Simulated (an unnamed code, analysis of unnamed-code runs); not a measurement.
# Si (Fd-3m):O_Si (A centre), thermodynamic levels from a 216-atom cell

Charge states of O_Si (A centre) in Si (Fd-3m), set against the band edges. Model: a cell of 216 host atoms with 1 Si taken out and 1 O put in.

Main program and level: unnamed code; place-levels on r2SCAN runs: charge-transition levels and formation energies with image-charge correction and potential alignment at the atomic sites.

**What experiment says.**

For Si, diamond cubic (unstructured n-type silicon wafer, reference for black silicon, 300 K), “Enhanced near-infrared absorber: two-step fabricated structured black silicon and its device application” (2018, pmc:6179974) gives, by absorptance spectroscopy with Tauc analysis: band gap (indirect optical gap from Tauc plot of Kubelka-Munk function) 1.12 eV [Extrapolated Tauc tangent of Kubelka-Munk function at room temperature; phonon-assisted …].

## Step 1: Set-up

The cell holds 216 atoms: 215 Si and 1 O. Cell: a = 16.333 Å, b = 16.333 Å, c = 16.333 Å, α = 90.0°, β = 90.0°, γ = 90.0°. It derives from Si (space group Fd-3m). Nearest the centre at fractional (0.417, 0.417, 0.417): O109 at 0.00 Å, Si105 at 2.36 Å, Si107 at 2.36 Å, Si106 at 2.36 Å, Si108 at 2.36 Å, Si16 at 3.85 Å, Si78 at 3.85 Å, Si31 at 3.85 Å.

The host's dielectric constants go in as inputs: 13.32 for the electrons alone, 13.32 with the ions, computed on the host (DFPT, PBEsol, on the r2SCAN cell), and a cell off the functional's own equilibrium shifts the ionic part.

The cell's shortest repeat is 16.3 Å.

## Step 2: Charge states

Levels follow from differences of total energies between charge states, each relaxed by itself.

Each atom starts 0.3 Å or so off its site in a random direction: a symmetric start keeps its symmetry, and would miss off-centre moves and Jahn–Teller distortions. Forces are taken at the zone centre alone. The cell holds 1 electron more than the neutral one, with a uniform background that keeps it neutral on the whole. The electron count is odd, so at least one spin is unpaired; this run locks the moment at 1 μB.

The sampling was tested on the host first: at the k-points planned (1x1x1 Gamma-centred) its energy lies 0.013 eV an atom from the dense-mesh value, under the bound of 0.02 eV set for this test; that bounds the host's error, not the defect's.

One of the inputs; charge, spin and start change from state to state.

File qm1_M1.relax_smeared/input.yaml:

```yaml
crystal:
  lattice:
    - [16.33273869, 0.0, 0.0]
    - [0.0, 16.33273869, 0.0]
    - [0.0, 0.0, 16.33273869]
  atoms:
    - { symbol: Si, position: [0.0, 0.0, 0.0] }
    - { symbol: Si, position: [0.0, 0.16666667, 0.16666667] }
[... 13 atom lines left out ...]
    - { symbol: Si, position: [0.25, 0.25, 0.41666667] }
[... 14 atom lines left out ...]
    - { symbol: Si, position: [0.25, 0.41666667, 0.25] }
[... 7 atom lines left out ...]
    - { symbol: Si, position: [0.25, 0.41666667, 0.58333333] }
    - { symbol: Si, position: [0.25, 0.58333333, 0.41666667] }
[... 37 atom lines left out ...]
    - { symbol: Si, position: [0.41666667, 0.25, 0.25] }
[... 3 atom lines left out ...]
    - { symbol: Si, position: [0.33333333, 0.16666667, 0.5] }
[... 1 atom line left out ...]
    - { symbol: Si, position: [0.5, 0.16666667, 0.33333333] }
[... 1 atom line left out ...]
    - { symbol: Si, position: [0.41666667, 0.25, 0.58333333] }
[... 1 atom line left out ...]
    - { symbol: Si, position: [0.58333333, 0.25, 0.41666667] }
[... 10 atom lines left out ...]
    - { symbol: Si, position: [0.5, 0.33333333, 0.16666667] }
[... 2 atom lines left out ...]
    - { symbol: Si, position: [0.41666667, 0.58333333, 0.25] }
    - { symbol: Si, position: [0.58333333, 0.41666667, 0.25] }
[... 1 atom line left out ...]
    - { symbol: Si, position: [0.33333333, 0.33333333, 0.33333333] }
    - { symbol: Si, position: [0.33333333, 0.5, 0.5] }
    - { symbol: Si, position: [0.5, 0.33333333, 0.5] }
    - { symbol: Si, position: [0.5, 0.5, 0.33333333] }
    - { symbol: O, position: [0.41666667, 0.41666667, 0.41666667] }
    - { symbol: Si, position: [0.41666667, 0.58333333, 0.58333333] }
    - { symbol: Si, position: [0.58333333, 0.41666667, 0.58333333] }
    - { symbol: Si, position: [0.58333333, 0.58333333, 0.41666667] }
[... 103 atom lines left out ...]
    - { symbol: Si, position: [0.91666667, 0.91666667, 0.75] }
  host:
    repeats: [3, 3, 3]
    atoms:
      - { symbol: Si, position: [0.0, 0.0, 0.0] }
      - { symbol: Si, position: [0.0, 0.5, 0.5] }
      # ... 6 more atoms of the perfect host
total_charge: -1
basis:
  ecutwfc: 500
  xc_grid: 2
hamiltonian:
  xc: r2scan
kpoints:
  mp_grid: { grid: [1, 1, 1] }
magnetization:
  spin_polarized: true
  initial_magnetization: 1
  spin_locking: { lock_magnetization: hard }
scf:
  occupations: { method: fermi_dirac, width: 0.01 }
  max_iter: 100
output:
  forces: true
  charged_corrections:
    epsilon: 13.32
    static_epsilon: 13.32
    defect_position: [0.416667, 0.416667, 0.416667]
relax:
  f_tol: 0.01
  max_steps: 80
  random_displacement: { amplitude: 0.3, seed: 4011 }
checkpoint:
  write: "../qm1_M1.relax_smeared.run"
  compress: false
  write_wavefunctions: true
  write_every: 100000
```

Run with:

```console
dft run input.yaml --threads 12 --pin off --max-ram 56524MiB --backend cuda --events-out ev --progress --plain --runs-dir out
```

The run of this state that the levels use, under r2SCAN:

File qm1_M1.point/input.yaml:

```yaml
crystal:
  checkpoint: "../qm1_M1.relax_smeared.run"
  host: checkpoint
total_charge: -1
basis:
  ecutwfc: 500
  xc_grid: 2
hamiltonian:
  xc: r2scan
kpoints:
  mp_grid: { grid: [1, 1, 1] }
magnetization:
  spin_polarized: true
  initial_magnetization: 1
  spin_locking: { lock_magnetization: hard }
scf:
  occupations: { method: fermi_dirac, width: 0.01 }
  max_iter: 100
output:
  forces: true
  eigenvalues: true
  charged_corrections:
    epsilon: 13.32
    static_epsilon: 13.32
    defect_position: [0.416667, 0.416667, 0.416667]
  eigenstates: { localisation: true }
  populations: true
  efg: {}
checkpoint:
  read: "../qm1_M1.relax_smeared.run"
  write: "../qm1_M1.point.run"
  compress: false
  write_wavefunctions: false
  write_every: 100000
```

Relaxations under r2SCAN at the zone centre alone; times on 1 × NVIDIA GB200 with 12 threads of Arm Neoverse V2, shared host:

```
charge  moment (μB)  occupations    outcome  steps  largest displacement against the far atoms (Å)  time
     0            0  fermi-dirac  converged     16                                            1.07  39 s
    −1            1  fermi-dirac  converged     15                                            1.09  58 s
     0            2  fermi-dirac  converged     14                                            0.91  50 s
```

Single points under r2SCAN at the zone centre alone; times on 1 × NVIDIA GB200 with 12 threads of Arm Neoverse V2, shared host:

```
charge  moment (μB)  occupations    outcome   time
     0            0  fermi-dirac  converged  6.2 s
    −1            1  fermi-dirac  converged   24 s
     0            2  fermi-dirac  converged   26 s
```

Distances (Å) from O109 to the nearest atoms after relaxation with r2SCAN:

```
charge  moment (μB)       1.       2.       3.       4.       5.       6.
    −1            1  Si 1.68  Si 1.68  Si 3.07  Si 3.07  Si 3.20  Si 3.20
     0            0  Si 1.69  Si 1.69  Si 3.07  Si 3.07  Si 3.22  Si 3.22
     0            2  Si 1.69  Si 1.69  Si 3.16  Si 3.17  Si 3.27  Si 3.27
```

## Step 3: Levels against the band edges, r2SCAN

A charged cell interacts with its images and the background, and its potential has another zero than the host's. place-levels removes the first by a point-charge model, screened by the static dielectric constant since the ions have relaxed around the charge, and the second by comparing potentials at atoms far from the defect.

The host is a run of the defect-free crystal in the same cutoffs, grids and k-points, so that basis and sampling errors cancel in part in the differences. The host is run in a cell of 8 atoms on a matching mesh. Its band edges are searched through the zone by a band path, so the gap is smaller than, or equal to, that on the mesh. Chemical potentials are energies per atom of Si (diamond) and O (O2 molecule), run with the same functional and cutoff.

File levels.point.yaml:

```yaml
host:
  run: host.point.run
states: [q0.point.run, qm1_M1.point.run, q0_M2.point.run]
geometry_from:
  q0.point.run: q0.relax_smeared.run
  qm1_M1.point.run: qm1_M1.relax_smeared.run
  q0_M2.point.run: q0_M2.relax_smeared.run
chemical_potentials:
  Si:
    energy: -639.066011
    dataset: "<sha256 of the dataset>"
  O:
    energy: -565.983079
    dataset: "<sha256 of the dataset>"
epsilon: 13.32
static_epsilon: 13.32
vertical:
  - { from: qm1_M1.point.run, to: qm1_M1.point_neutral.run }
```

Run with:

```console
dft place-levels levels.point.yaml -- --threads 12 --pin off --max-ram 56524MiB --backend cuda --max-vram 157GiB
```

Numbers of over 12 decimals in the logs are rounded to 6 here.

The log of the run:

```text
[... repeated set-up lines and file paths are left out, and long positions are rounded to six places ...]
(0/-1) 0.647 eV above the valence edge, 0.120 eV under the conduction edge
formation energy of charge 0: -0.770 eV with the Fermi level at the valence edge
formation energy of charge -1: -0.123 eV with the Fermi level at the valence edge
vertical -1 to 0: no energy, since no alignment is typed
  the change from vertical[0].from (qm1_M1.point.run) to vertical[0].to (qm1_M1.point_neutral.run): by its spins about the atoms it stands at 0.415 0.516 0.417, with an rms radius of about 4.3 Å (2.7 1.9 2.7 Å across the planes of the cell's vectors); [...]
  edges by r2scan, gap 0.767 eV; the host is sampled to repeats of 16.33 Å
  the defect's cells are sampled to repeats of 16.33 Å, like sampling
  charge 0: +0.000 eV for its dipole among its images, +0.000 omitted
  charge -1: -137956.4220 eV with its correction of +0.125 eV, at epsilon 13.32, aligned at sites: -0.0307 eV, mean over 93 atomic sites at or beyond 8.17 Å from the defect at [0.4167, 0.4167, 0.4167], with -0.000000 for the charge's moments and without [...]
  charge 0: states[2] (q0_M2.point.run) stands 0.265 eV higher, with a moment of 2.00 μB against 0.00
  of states[0] (q0.point.run): its only k-point is the zone centre, where a defect's energies can be off by tenths of an eV or more: see "From the zone centre to a mesh" in the quickstart; [...]
  of states[1] (qm1_M1.point.run): its only k-point is the zone centre, where a defect's energies can be off by tenths of an eV or more: see "From the zone centre to a mesh" in the quickstart; stability_check_not_made
  of states[2] (q0_M2.point.run): its only k-point is the zone centre, where a defect's energies can be off by tenths of an eV or more: see "From the zone centre to a mesh" in the quickstart; stability_check_not_made
  of vertical[0].from (qm1_M1.point.run): its only k-point is the zone centre, where a defect's energies can be off by tenths of an eV or more: see "From the zone centre to a mesh" in the quickstart; stability_check_not_made
  of vertical[0].to (qm1_M1.point_neutral.run): its only k-point is the zone centre, where a defect's energies can be off by tenths of an eV or more: see "From the zone centre to a mesh" in the quickstart
```

The job ended after 0.73 s (12 threads of Arm Neoverse V2, shared host).

Levels between the charges placed, in eV above the valence top:

```
        gap (eV)  (0/−1)
r2SCAN      0.77    0.65
```

Corrections by state:

```
charge  moment (μB)  image terms and alignment (eV)  band filling (eV)  ε used  over the lowest of its charge, as the program ranks them, band filling apart (eV)
     0          0.0                           0.000                  -       -                                                                              0.000
    −1          1.0                           0.125                  -   13.32                                                                              0.000
     0          2.0                           0.000                  -       -                                                                              0.265
```

The charged structures listed were also run neutral, and place-levels reads from each pair, by the potential or the spins, how wide the charge is by which they differ; that can be the carrier of either run.

```
charge  rms radius (Å)  spread where it is widest against the cell (Å)  wide from (Å)  reading
    −1             4.3                                            2.68           2.83   narrow
```

The neutral runs of these pairs need not share the spin of the lowest neutral state, and very wide values only mean spread over the cell.

From the program's caveats on the states, each cut to its opening words:

- charge 0, −1 (1 μB), 0 (2 μB): its only k-point is the zone centre, where a defect's energies can be off by tenths of an eV or more
- charge 0: its displacements don't fall off away from the defect: farther atoms stand 0.01 Å off the host's places
- charge −1 (1 μB), 0 (2 μB): flagged: stability check not made

Chemical potentials of the elements' reference phases, run alike. Formation energies (elemental references), with the Fermi level at the valence top and at the conduction bottom (gap 0.77 eV):

```
charge  at valence top (eV)  at conduction bottom (eV)  correction included (eV)
     0                -0.77                      -0.77                      0.00
    −1                -0.12                      -0.89                      0.12
```

```tsv
Fermi level (eV)	lowest formation energy (eV)
0.00	-0.77
0.07	-0.77
0.14	-0.77
0.21	-0.77
0.28	-0.77
0.35	-0.77
0.42	-0.77
0.49	-0.77
0.56	-0.77
0.63	-0.77
0.70	-0.82
0.77	-0.89
```

## Step 4: Results

- gap of the host: 0.77 eV (r2SCAN)
- level (0/minus 1): 0.65 eV above the valence top
- lowest of the charges placed, just above the valence top (0.02 eV): 0
- lowest of the charges placed, just below the conduction bottom (0.02 eV): −1
- lowest formation energy at mid-gap of the charges run, elemental references: -0.77 eV

**Reading.** Of the charges placed (−1 and 0), the lowest changes at 0.65 eV (0/−1) above the valence top, in a gap of 0.77 eV. (0/−1) lies nearer to a band edge than the share of the finite-size correction in it (0.12 eV), and that correction holds for a localised charge alone. (0/−1) lies 0.12 eV from a band edge, less than the doubt on such levels. Charges above 0 and below −1 were not placed, so these runs say nothing of levels that involve them. States placed: 0 at 0 μB and 2 μB; −1 at 1 μB. Other spin states or structures, where not listed, weren't placed. At charge −1 and 0 the atom put in ends up to 1.1 Å from its starting place, so the name tells the start alone and the levels can join different sites. O is taken at its element; compounds, which aren't counted here, bound the chemical potentials and would shift these formation energies. The lowest formation energy (elemental references) is negative across the gap, so the defect would form by itself: these chemical potentials lie beyond what competing compounds allow, or the host is unstable against it. What this leaves open: r2SCAN makes the gap too small and tends to spread out bound carriers; where a gas molecule sets a chemical potential or the host's formation energy, its binding is uncorrected.

Comparison with the measured values:

| quantity | measured | r2SCAN |
| --- | --- | --- |
| band gap (least gap of the host) (eV) | 1.12 | 0.77 (-0.35 eV) |

Measured values from pmc:6179974 (2018).

**Verdict.** The band gap is off by -0.35 eV: fair agreement. Local and semilocal functionals usually give gaps below the measured ones. An optical gap can lie under the band gap by the exciton's binding. Zero-point and thermal motion shift the measured gap.

[Logs are printed without paths, hosts, clocks, repeated set-up lines and the standing remarks that a program may print on its own settings, such as how far it seeks lower states.]

[Hosts, paths, dates, database ids (printed as entryN), source tags and the programs' standing remarks are cut or masked in the printed files.]

[Where a table of states has a column of steps, it counts the stored structures, which are thinned; the runs took as many ionic steps or more.]

[A defect's name tells the site on which it was built; relaxed atoms can leave that site.]

[For some hosts the program warned that the k-mesh of the response run may be too coarse for force constants and the static dielectric constant; such warnings are not shown here.]
